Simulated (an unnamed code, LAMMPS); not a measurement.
**A frame of amorphous polythiophene with methane (capped chains of 7 units) from 440 K (258 atoms): where an added charge goes**

Aim: add and remove one electron in a frame of amorphous polythiophene with methane (capped chains of 7 units) from 440 K (258 atoms), with atoms held and relaxed, and read trapping energy and localisation.

Main program and level: unnamed code; Kohn-Sham DFT, PBE+D3(BJ), PAW (set soft_2), plane waves.

## 1. Set-up

The cell holds 258 atoms: 126 C, 28 S and 104 H. Its edges and angles: a = 15.607 Å, b = 15.607 Å, c = 15.607 Å, α = 90.0°, β = 90.0°, γ = 90.0°. 4 polythiophene chains of 7 units with methyl end groups, 6 methane placed at random, at 1.1 g/cm³; overlaps pushed apart, then 20 ps at 800 K with MMFF94 bonds, angles, torsions, charges and radii (Halgren, J. Comput. Chem. 17, 490 (1996)) in harmonic and 12-6 forms. Snapshot after 30 ps at 440 K and fixed volume.

Limits known from the start: The network of contacts between molecules at the start is that of the classical potential that made the cell, and needn't be the one that DFT or experiment would give. Sampling is at Γ alone, for a cell whose shortest periodic width is 16 Å.

## 2. Single point at the start

The forces at the start show how far the geometry lies from a minimum of this functional.

File input.yaml:

```yaml
crystal:
  lattice:
    - [15.60683, 0.0, 0.0]
    - [0.0, 15.60683, 0.0]
    - [0.0, 0.0, 15.60683]
  atoms:
    - { symbol: C, position: [0.99198, 0.71511, 0.27077] }
    - { symbol: C, position: [0.06091, 0.65269, 0.25822] }
    - { symbol: C, position: [0.13651, 0.65294, 0.30061] }
    - { symbol: C, position: [0.18658, 0.58554, 0.26668] }
    - { symbol: C, position: [0.14172, 0.53367, 0.21355] }
    - { symbol: S, position: [0.0417, 0.55796, 0.20152] }
    - { symbol: C, position: [0.17806, 0.45906, 0.17916] }
    - { symbol: C, position: [0.13871, 0.38784, 0.15372] }
    - { symbol: C, position: [0.18959, 0.31776, 0.13716] }
    - { symbol: C, position: [0.27178, 0.33939, 0.13732] }
    - { symbol: S, position: [0.28577, 0.44883, 0.15379] }
    - { symbol: C, position: [0.34091, 0.28015, 0.1291] }
    - { symbol: C, position: [0.34023, 0.19679, 0.10291] }
    - { symbol: C, position: [0.41742, 0.1566, 0.10641] }
    - { symbol: C, position: [0.47429, 0.19956, 0.15443] }
    - { symbol: S, position: [0.44318, 0.30673, 0.16763] }
    - { symbol: C, position: [0.55618, 0.17228, 0.18396] }
    - { symbol: C, position: [0.5771, 0.0896, 0.20025] }
    - { symbol: C, position: [0.66376, 0.07215, 0.22236] }
    - { symbol: C, position: [0.70289, 0.14782, 0.24317] }
    - { symbol: S, position: [0.64461, 0.23553, 0.2057] }
    - { symbol: C, position: [0.79021, 0.15377, 0.26664] }
    - { symbol: C, position: [0.854, 0.09582, 0.26295] }
    - { symbol: C, position: [0.93446, 0.12985, 0.28573] }
    - { symbol: C, position: [0.92709, 0.21695, 0.30444] }
    - { symbol: S, position: [0.82265, 0.25062, 0.29749] }
    - { symbol: C, position: [0.9911, 0.27987, 0.32731] }
    - { symbol: C, position: [0.98331, 0.36248, 0.34922] }
    - { symbol: C, position: [0.0619, 0.40238, 0.36851] }
    - { symbol: C, position: [0.12902, 0.3484, 0.38275] }
    - { symbol: S, position: [0.0947, 0.2485, 0.34238] }
    - { symbol: C, position: [0.21573, 0.35785, 0.40935] }
    [... 220 atom lines left out ...]
    - { symbol: H, position: [0.01123, 0.99505, 0.47097] }
    - { symbol: C, position: [0.82805, 0.26434, 0.04245] }
    - { symbol: H, position: [0.84941, 0.27913, 0.97765] }
    - { symbol: H, position: [0.83478, 0.31992, 0.08023] }
    - { symbol: H, position: [0.85602, 0.20943, 0.06902] }
    - { symbol: H, position: [0.76002, 0.24736, 0.04215] }
kpoints:
  mp_grid: { grid: [1, 1, 1] }
hamiltonian:
  xc: pbe
  dispersion: d3bj
scf:
  occupations: { method: fixed }
output:
  forces: true
```

The run is started by

```bash
$ dft run input.yaml --threads 4 --pin off --max-ram 15872MiB --backend cpu --events-out ev --progress --plain --runs-dir out
```

Numbers of over 12 decimals in the logs are rounded to 6 here.

What it wrote:

```text
Engine: dft, x86_64-unknown-linux-gnu
Pseudopotentials: kind: paw
Pseudopotential: C, paw, valence charge 4, recommended cutoff 420 eV (normal), C.paw
Pseudopotential: S, paw, valence charge 6, recommended cutoff 420 eV (normal), S.paw
Pseudopotential: H, paw, valence charge 1, recommended cutoff 420 eV (normal), H.paw
[... 5 lines on functional and potentials left out ...]
Crystal: 258 atoms, lattice volume = 3801.405 Å³
Basis set: ecut = 420 eV, 74269 PW (Γ), exchange–correlation on 216×216×216 points (8 copies of the dense FFT grid, shifted against one another)
Bands: 646, of which v1, the nominal top of the filled ones, is band 388 counted from 1 (387 counted from 0)
Symmetry: 1 space group operations
Space group: P1 (ITA 1), of the structure as read, at distance tolerance 1.6e-4 Å
k-points: 1
[... 7 lines on functional and potentials left out ...]
Initial density: superposition of atomic densities (neutral atoms: chi_scale 0, normalization atom), corrected by the library's trained network
Initial wavefunctions: pseudopotential atomic-orbital guess
Functional: x = pbe(κ = 0.804, μ = 0.219515), c = pbe(β = 0.066725)
SCF iter   1: F=—  HF=-58525.643292 eV  |F-HF|=—  |Δ(HF+E_count)|=         —  Δρ=6.16e-3  dr2=2.92e0  ethr=1.77e-3  ⟨swp⟩=5.0  Hψ=2056  notcnv=0  defer=255
preconditioner: auto → Resta (q_TF=auto, 2.094 Å⁻¹)  ε∞=2.4  [insulator: Δε(μ)=1.449 eV  Ē_g=14.086 eV  n_scr=618 (ndim 8)  ℏωp=16.8 eV  f_vac=0.279  ε∞_Penn≈2.4]
SCF iter   2: F=—  HF=-58524.935939 eV  |F-HF|=—  |Δ(HF+E_count)|=   7.07e-1  Δρ=2.74e-3  dr2=2.59e-1  ethr=3.76e-4  ⟨swp⟩=3.0  Hψ=952  notcnv=0  defer=256
SCF iter   3: F=—  HF=-58524.939007 eV  |F-HF|=—  |Δ(HF+E_count)|=   3.07e-3  Δρ=1.19e-3  dr2=6.49e-2  ethr=3.33e-5  ⟨swp⟩=2.0  Hψ=664  notcnv=0  defer=120
automatic band count: iteration 3 solves 510 bands in place of 646: the levels show a gap, and the empty bands left out lie too high to hold charge; the band table lists the bands solved (type scf.n_extra_bands for more)
SCF iter   4: F=—  HF=-58524.952216 eV  |F-HF|=—  |Δ(HF+E_count)|=   1.32e-2  Δρ=4.84e-4  dr2=1.64e-2  ethr=8.36e-6  ⟨swp⟩=3.0  Hψ=756  notcnv=0  defer=120
SCF iter   5: F=—  HF=-58524.950442 eV  |F-HF|=—  |Δ(HF+E_count)|=   1.77e-3  Δρ=1.64e-4  dr2=1.81e-3  ethr=2.11e-6  ⟨swp⟩=2.0  Hψ=778  notcnv=0  defer=120
SCF iter   6: F=—  HF=-58524.950433 eV  |F-HF|=—  |Δ(HF+E_count)|=   9.30e-6  Δρ=6.83e-5  dr2=3.24e-4  ethr=2.34e-7  ⟨swp⟩=2.0  Hψ=753  notcnv=0  defer=118
SCF iter   7: F=—  HF=-58524.950359 eV  |F-HF|=—  |Δ(HF+E_count)|=   7.39e-5  Δρ=3.14e-5  dr2=7.16e-5  ethr=4.17e-8  ⟨swp⟩=2.0  Hψ=777  notcnv=0  defer=114
SCF iter   8: F=—  HF=-58524.954488 eV  |F-HF|=—  |Δ(HF+E_count)|=   4.13e-3  Δρ=9.93e-6  dr2=6.50e-6  ethr=9.22e-9  ⟨swp⟩=2.0  Hψ=790  notcnv=0  defer=114
SCF iter   9: F=—  HF=-58524.954486 eV  |F-HF|=—  |Δ(HF+E_count)|=   1.63e-6  Δρ=4.75e-6  dr2=1.75e-6  ethr=8.38e-10  ⟨swp⟩=2.0  Hψ=756  notcnv=0  defer=114
SCF iter  10: F=—  HF=-58524.954486 eV  |F-HF|=—  |Δ(HF+E_count)|=   3.94e-7  Δρ=1.77e-6  dr2=2.43e-7  ethr=2.26e-10  ⟨swp⟩=2.0  Hψ=692  notcnv=0  defer=114
SCF iter  11: F=-58524.954486 eV  HF=-58524.954486 eV  |F-HF|=2.21e-8  |Δ(HF+E_count)|=   5.17e-8  Δρ=7.61e-7  dr2=4.17e-8  ethr=1.29e-11  ⟨swp⟩=4.0  Hψ=1586  notcnv=0
SCF 1 converged in 11 iterations: F = -58524.954486 eV  dr2 = 4.17e-8
  greatest PAW one-centre occupation: 0.868 electrons in one spin orbital (limit 2), on the S atom at site 5 (counted from 0), in its partial waves of l = 0
SCF converged after 11 iterations
Free energy (F): -58524.954486 eV
Harris-Foulkes:  -58524.954486 eV  (|F-HF|=2.21e-8)
Internal energy: -58524.954486 eV  (E = F + TS)
E sigma→0 (E₀):  -58524.954486 eV
Fermi energy:    0.887113 eV
--- Per-component energies (eV) ---
  E_band       = -5507.116169
  E_kinetic    = 15926.703809
  E_local      = -56172.383339  (includes V_loc(G=0)·N_el)
  E_nonlocal   = 4436.949384
  E_hartree    = 21253.996736
  E_xc         = -9697.950434
  E_vxc        = -11129.698942  (∫ρ·V_xc dr)
  E_paw        = -29391.922680  (= ΣΔE_a)
  E_vpaw       = -1076.528872  (= ΣTr[D̂ρ^β])
  E_aug_tail   = -0.142162  (compensation charges beyond the density's cutoff)
  E_ewald      = -4861.781712
  E_disp       = -18.424089  (pairwise vdW)
  E_smearing   = -0.000000  (= −TS)
  E_closure    = -0.000000  (closes the sum)
  Σ components = -58524.954486   (vs F -58524.954486, Δ=0.00e0)
--- Forces (eV/Å), atoms counted from 1 ---
  atom   1  C      0.88570383     2.16417257    -1.31895545
  atom   2  C     -2.09297411     0.10473481     0.97133664
  atom   3  C      0.60855701    -0.06629116    -1.33738187
  atom   4  C      1.39287025     1.35165233     1.25840394
  atom   5  C      3.02661687    -1.48754546     0.21743018
  atom   6  S     -2.80482227     1.88754141    -0.45995962
  atom   7  C      0.95285160     0.76705913    -0.98180053
  atom   8  C     -3.67366630    -2.20313567     0.44515448
  atom   9  C     -1.69141508    -1.86600400    -1.00681224
  atom  10  C      3.00308047    -0.06482294    -0.53806812
  atom  11  S      0.71531886    -0.01194557     0.65795978
  atom  12  C      0.67467060     1.24237038     0.63944224
  atom  13  C     -1.05354048     0.23088618    -1.51354354
  atom  14  C      0.63899838    -1.35705988     0.51545723
[...]
atom 257  H      1.28272037    -1.00659416     0.69022586
  atom 258  H     -0.25073564     0.22292294    -0.28614698
  max |Σ_I F_I| component: 2.52e-5 eV/Å
```

Run time: 24 s. Hardware: 4 threads of Intel Xeon 6975P-C (Granite Rapids), shared host; peak memory 5 GiB; 91 s of CPU time.

In the SCF lines HF is the Harris–Foulkes energy and dr2 the Hartree energy of the density residual, in eV; the loop may stop once dr2 is under the threshold and the program's other checks hold. Hψ counts applications of the Hamiltonian.

The r.m.s. force at the start is 1.1 eV/Å.

## 3. Relaxation

With the cell held, the atoms are moved downhill towards a nearby minimum.

File input.yaml:

```yaml
crystal:
  lattice:
    - [15.60683, 0.0, 0.0]
    - [0.0, 15.60683, 0.0]
    - [0.0, 0.0, 15.60683]
  atoms:
    [... the 258 atom lines of step 2 ...]
kpoints:
  mp_grid: { grid: [1, 1, 1] }
hamiltonian:
  xc: pbe
  dispersion: d3bj
scf:
  occupations: { method: fixed }
output:
  forces: true
relax:
  f_tol: 0.05
  max_steps: 120
```

What it wrote:

```text
[...]
Crystal: 258 atoms, lattice volume = 3801.405 Å³
Basis set: ecut = 420 eV, 74269 PW (Γ), exchange–correlation on 216×216×216 points (8 copies of the dense FFT grid, shifted against one another)
Bands: 646, of which v1, the nominal top of the filled ones, is band 388 counted from 1 (387 counted from 0)
Symmetry: 1 space group operations
[...]
k-points: 1
[...]
SCF iter   1: F=—  HF=-58525.643292 eV  |F-HF|=—  |Δ(HF+E_count)|=         —  Δρ=6.16e-3  dr2=2.92e0  ethr=1.77e-3  ⟨swp⟩=5.0  Hψ=2056  notcnv=0  defer=255
[...]
SCF iter   8: F=-58524.954483 eV  HF=-58524.954488 eV  |F-HF|=4.50e-6  |Δ(HF+E_count)|=   1.89e-5  Δρ=9.85e-6  dr2=6.48e-6  ethr=8.05e-9  ⟨swp⟩=3.0  Hψ=1290  notcnv=0
SCF 1 converged in 8 iterations: F = -58524.954483 eV  dr2 = 6.48e-6
[...]
relax step   1: F+E_penalty+E_count = -58524.95448319 eV  Δ(F+E_penalty+E_count) = +0.000e0 eV  max|allowed force component| = 4.637e0 eV/Å  Δτ_max = 0.0000 Å  (8 SCF iters, dr2 threshold 6.25e-5 eV, accepted)
[... from here on, the SCF cycles and remarks between the steps are left out ...]
relax step   2: F+E_penalty+E_count = -58535.92021629 eV  Δ(F+E_penalty+E_count) = -1.097e1 eV  max|allowed force component| = 2.258e0 eV/Å  Δτ_max = 0.1949 Å  (7 SCF iters, dr2 threshold 1.00e-4 eV, accepted)
relax step   3: F+E_penalty+E_count = -58538.90160301 eV  Δ(F+E_penalty+E_count) = -2.981e0 eV  max|allowed force component| = 1.150e0 eV/Å  Δτ_max = 0.1947 Å  (7 SCF iters, dr2 threshold 1.00e-4 eV, accepted)
relax step   4: F+E_penalty+E_count = -58539.75300928 eV  Δ(F+E_penalty+E_count) = -8.514e-1 eV  max|allowed force component| = 3.483e-1 eV/Å  Δτ_max = 0.1947 Å  (7 SCF iters, dr2 threshold 1.00e-4 eV, accepted)
relax step   5: F+E_penalty+E_count = -58540.08560539 eV  Δ(F+E_penalty+E_count) = -3.326e-1 eV  max|allowed force component| = 3.436e-1 eV/Å  Δτ_max = 0.1903 Å  (8 SCF iters, dr2 threshold 1.11e-5 eV, accepted)
relax step   6: F+E_penalty+E_count = -58540.30123419 eV  Δ(F+E_penalty+E_count) = -2.156e-1 eV  max|allowed force component| = 3.991e-1 eV/Å  Δτ_max = 0.1952 Å  (8 SCF iters, dr2 threshold 1.08e-5 eV, accepted)
relax step   7: F+E_penalty+E_count = -58540.42110973 eV  Δ(F+E_penalty+E_count) = -1.199e-1 eV  max|allowed force component| = 4.212e-1 eV/Å  Δτ_max = 0.1950 Å  (6 SCF iters, dr2 threshold 1.00e-4 eV, accepted)
relax step   8: F+E_penalty+E_count = -58540.51190966 eV  Δ(F+E_penalty+E_count) = -9.080e-2 eV  max|allowed force component| = 4.667e-1 eV/Å  Δτ_max = 0.1952 Å  (6 SCF iters, dr2 threshold 1.00e-4 eV, accepted)
relax step   9: F+E_penalty+E_count = -58540.56763548 eV  Δ(F+E_penalty+E_count) = -5.573e-2 eV  max|allowed force component| = 5.125e-1 eV/Å  Δτ_max = 0.1976 Å  (6 SCF iters, dr2 threshold 1.00e-4 eV, accepted)
relax step  10: F+E_penalty+E_count = -58540.60376597 eV  Δ(F+E_penalty+E_count) = -3.613e-2 eV  max|allowed force component| = 4.724e-1 eV/Å  Δτ_max = 0.1490 Å  (6 SCF iters, dr2 threshold 1.00e-4 eV, accepted)
relax step  11: F+E_penalty+E_count = -58540.63885436 eV  Δ(F+E_penalty+E_count) = -3.509e-2 eV  max|allowed force component| = 3.379e-1 eV/Å  Δτ_max = 0.1560 Å  (6 SCF iters, dr2 threshold 1.00e-4 eV, accepted)
relax step  12: F+E_penalty+E_count = -58540.67081049 eV  Δ(F+E_penalty+E_count) = -3.196e-2 eV  max|allowed force component| = 3.959e-1 eV/Å  Δτ_max = 0.1952 Å  (6 SCF iters, dr2 threshold 5.84e-5 eV, accepted)
relax step  13: F+E_penalty+E_count = -58540.68790823 eV  Δ(F+E_penalty+E_count) = -1.710e-2 eV  max|allowed force component| = 4.433e-1 eV/Å  Δτ_max = 0.1165 Å  (6 SCF iters, dr2 threshold 8.02e-5 eV, accepted)
relax step  14: F+E_penalty+E_count = -58540.70323320 eV  Δ(F+E_penalty+E_count) = -1.532e-2 eV  max|allowed force component| = 3.758e-1 eV/Å  Δτ_max = 0.1062 Å  (6 SCF iters, dr2 threshold 1.00e-4 eV, accepted)
relax step  15: F+E_penalty+E_count = -58540.71749836 eV  Δ(F+E_penalty+E_count) = -1.427e-2 eV  max|allowed force component| = 2.673e-1 eV/Å  Δτ_max = 0.0795 Å  (5 SCF iters, dr2 threshold 1.00e-4 eV, accepted)
relax step  16: F+E_penalty+E_count = -58540.73045417 eV  Δ(F+E_penalty+E_count) = -1.296e-2 eV  max|allowed force component| = 1.564e-1 eV/Å  Δτ_max = 0.0650 Å  (6 SCF iters, dr2 threshold 3.62e-5 eV, accepted)
relax step  17: F+E_penalty+E_count = -58540.74522786 eV  Δ(F+E_penalty+E_count) = -1.477e-2 eV  max|allowed force component| = 1.243e-1 eV/Å  Δτ_max = 0.0991 Å  (7 SCF iters, dr2 threshold 8.37e-6 eV, accepted)
relax step  18: F+E_penalty+E_count = -58540.75498364 eV  Δ(F+E_penalty+E_count) = -9.756e-3 eV  max|allowed force component| = 3.006e-1 eV/Å  Δτ_max = 0.1578 Å  (8 SCF iters, dr2 threshold 5.29e-6 eV, accepted)
relax step  19: F+E_penalty+E_count = -58540.76394903 eV  Δ(F+E_penalty+E_count) = -8.965e-3 eV  max|allowed force component| = 2.161e-1 eV/Å  Δτ_max = 0.0555 Å  (5 SCF iters, dr2 threshold 5.71e-5 eV, accepted)
relax step  20: F+E_penalty+E_count = -58540.77594452 eV  Δ(F+E_penalty+E_count) = -1.200e-2 eV  max|allowed force component| = 9.606e-2 eV/Å  Δτ_max = 0.1147 Å  (6 SCF iters, dr2 threshold 2.41e-5 eV, accepted)
relax step  21: F+E_penalty+E_count = -58540.78829739 eV  Δ(F+E_penalty+E_count) = -1.235e-2 eV  max|allowed force component| = 2.996e-1 eV/Å  Δτ_max = 0.1976 Å  (10 SCF iters, accepted)
relax step  22: F+E_penalty+E_count = -58540.79522400 eV  Δ(F+E_penalty+E_count) = -6.927e-3 eV  max|allowed force component| = 3.928e-1 eV/Å  Δτ_max = 0.1882 Å  (7 SCF iters, dr2 threshold 1.77e-5 eV, accepted)
relax step  23: F+E_penalty+E_count = -58540.80282588 eV  Δ(F+E_penalty+E_count) = -7.602e-3 eV  max|allowed force component| = 2.391e-1 eV/Å  Δτ_max = 0.0590 Å  (4 SCF iters, dr2 threshold 1.00e-4 eV, accepted)
relax step  24: F+E_penalty+E_count = -58540.80921780 eV  Δ(F+E_penalty+E_count) = -6.392e-3 eV  max|allowed force component| = 1.446e-1 eV/Å  Δτ_max = 0.0586 Å  (5 SCF iters, dr2 threshold 2.12e-5 eV, accepted)
relax step  25: F+E_penalty+E_count = -58540.81536140 eV  Δ(F+E_penalty+E_count) = -6.144e-3 eV  max|allowed force component| = 1.405e-1 eV/Å  Δτ_max = 0.1120 Å  (6 SCF iters, dr2 threshold 7.64e-6 eV, accepted)
[...]
relax step  33: F+E_penalty+E_count = -58540.84085463 eV  Δ(F+E_penalty+E_count) = -1.879e-7 eV  max|allowed force component| = 3.207e-2 eV/Å  Δτ_max = 0.0000 Å  (4 SCF iters, accepted)
relax step  34: F+E_penalty+E_count = -58540.84329396 eV  Δ(F+E_penalty+E_count) = -2.439e-3 eV  max|allowed force component| = 2.154e-1 eV/Å  Δτ_max = 0.1515 Å  (9 SCF iters, accepted)
[...]
relax step  36: F+E_penalty+E_count = -58540.84854966 eV  Δ(F+E_penalty+E_count) = -2.699e-3 eV  max|allowed force component| = 3.042e-2 eV/Å  Δτ_max = 0.0647 Å  (6 SCF iters, dr2 threshold 5.37e-6 eV, accepted)
relax step  37: F+E_penalty+E_count = -58540.84854999 eV  Δ(F+E_penalty+E_count) = -3.331e-7 eV  max|allowed force component| = 3.039e-2 eV/Å  Δτ_max = 0.0000 Å  (4 SCF iters, accepted)
relax step  38: F+E_penalty+E_count = -58540.85169914 eV  Δ(F+E_penalty+E_count) = -3.149e-3 eV  max|allowed force component| = 2.194e-1 eV/Å  Δτ_max = 0.1972 Å  (9 SCF iters, accepted)
relax step  39: F+E_penalty+E_count = -58540.85468049 eV  Δ(F+E_penalty+E_count) = -2.981e-3 eV  max|allowed force component| = 1.256e-1 eV/Å  Δτ_max = 0.0453 Å  (4 SCF iters, dr2 threshold 4.80e-5 eV, accepted)
relax step  40: F+E_penalty+E_count = -58540.85705131 eV  Δ(F+E_penalty+E_count) = -2.371e-3 eV  max|allowed force component| = 2.198e-2 eV/Å  Δτ_max = 0.0764 Å  (6 SCF iters, dr2 threshold 5.18e-6 eV, accepted)
relax step  41: F+E_penalty+E_count = -58540.85705179 eV  Δ(F+E_penalty+E_count) = -4.750e-7 eV  max|allowed force component| = 2.194e-2 eV/Å  Δτ_max = 0.0000 Å  (4 SCF iters, accepted)
relax step  42: F+E_penalty+E_count = -58540.86057573 eV  Δ(F+E_penalty+E_count) = -3.524e-3 eV  max|allowed force component| = 8.429e-2 eV/Å  Δτ_max = 0.1609 Å  (9 SCF iters, accepted)
relax step  43: F+E_penalty+E_count = -58540.85899712 eV  Δ(F+E_penalty+E_count) = +1.579e-3 eV  max|allowed force component| = 2.867e-1 eV/Å  Δτ_max = 0.1601 Å  (6 SCF iters, dr2 threshold 7.08e-6 eV, rejected (line search))
relax step  44: F+E_penalty+E_count = -58540.86264547 eV  Δ(F+E_penalty+E_count) = -2.070e-3 eV  max|allowed force component| = 8.520e-2 eV/Å  Δτ_max = 0.0784 Å  (8 SCF iters, accepted)
relax step  45: F+E_penalty+E_count = -58540.86431311 eV  Δ(F+E_penalty+E_count) = -1.668e-3 eV  max|allowed force component| = 9.333e-2 eV/Å  Δτ_max = 0.0977 Å  (6 SCF iters, dr2 threshold 7.26e-6 eV, accepted)
relax step  46: F+E_penalty+E_count = -58540.86518427 eV  Δ(F+E_penalty+E_count) = -8.712e-4 eV  max|allowed force component| = 8.253e-2 eV/Å  Δτ_max = 0.0555 Å  (6 SCF iters, dr2 threshold 8.71e-6 eV, accepted)
relax step  47: F+E_penalty+E_count = -58540.86561536 eV  Δ(F+E_penalty+E_count) = -4.311e-4 eV  max|allowed force component| = 1.267e-1 eV/Å  Δτ_max = 0.0793 Å  (6 SCF iters, dr2 threshold 5.33e-6 eV, accepted)
relax step  48: F+E_penalty+E_count = -58540.86655383 eV  Δ(F+E_penalty+E_count) = -9.385e-4 eV  max|allowed force component| = 8.536e-2 eV/Å  Δτ_max = 0.0252 Å  (5 SCF iters, dr2 threshold 1.26e-5 eV, accepted)
relax step  49: F+E_penalty+E_count = -58540.86710591 eV  Δ(F+E_penalty+E_count) = -5.521e-4 eV  max|allowed force component| = 4.101e-2 eV/Å  Δτ_max = 0.0223 Å  (5 SCF iters, dr2 threshold 3.31e-6 eV, accepted)
relax step  50: F+E_penalty+E_count = -58540.86710613 eV  Δ(F+E_penalty+E_count) = -2.186e-7 eV  max|allowed force component| = 4.142e-2 eV/Å  Δτ_max = 0.0000 Å  (3 SCF iters, accepted)
SCF converged after 3 iterations
Free energy (F): -58540.867106 eV
[...]
Internal energy: -58540.867106 eV  (E = F + TS)
E sigma→0 (E₀):  -58540.867106 eV
Fermi energy:    0.866362 eV
[...]
Σ components = -58540.867106   (vs F -58540.867106, Δ=0.00e0)
--- Forces (eV/Å), atoms counted from 1 ---
  atom   1  C     -0.00298677     0.00163073     0.00085060
  atom   2  C     -0.00043097    -0.00057931     0.00135813
  atom   3  C      0.00038876     0.00096542    -0.00226760
  atom   4  C      0.00008815     0.00024482     0.00043895
[...]
atom 258  H      0.00002103     0.00006142     0.00009290
  max |Σ_I F_I| component: 1.90e-5 eV/Å
--- Relaxed structure (50 steps of the walk, 49 accepted, 0 SCFs on fresh bases) ---
  F+E_penalty+E_count = -58540.86710613 eV   max|allowed force component| = 4.142e-2 eV/Å
  atoms:
    - { symbol: C, position: [0.956338, 0.721904, 0.277375] }
    - { symbol: C, position: [0.028012, 0.659095, 0.269106] }
    - { symbol: C, position: [0.111306, 0.666144, 0.297734] }
    - { symbol: C, position: [0.162859, 0.594047, 0.278330] }
[...]
- { symbol: H, position: [0.819148, 0.283207, 0.078141] }
```

The job ended after 13 min (4 threads; peak memory 5 GiB).

The relaxation converged after 50 steps, 15.9 eV below its start, with a largest force component of 0.041 eV/Å.

(Part 1 of 4 ends here.)

[Logs are printed without paths, hosts, clocks, repeated set-up lines and the standing remarks that a program may print on its own settings, such as how far it seeks lower states.]

[Hosts, paths, dates, database ids (printed as entryN), source tags and the programs' standing remarks are cut or masked in the printed files.]

[The MMFF94 radii named for the starting cell were scaled by 0.96; in molecules described by MMFF94, hydrogen bound to N, O or S took a small fixed 12-6 site in their place.]
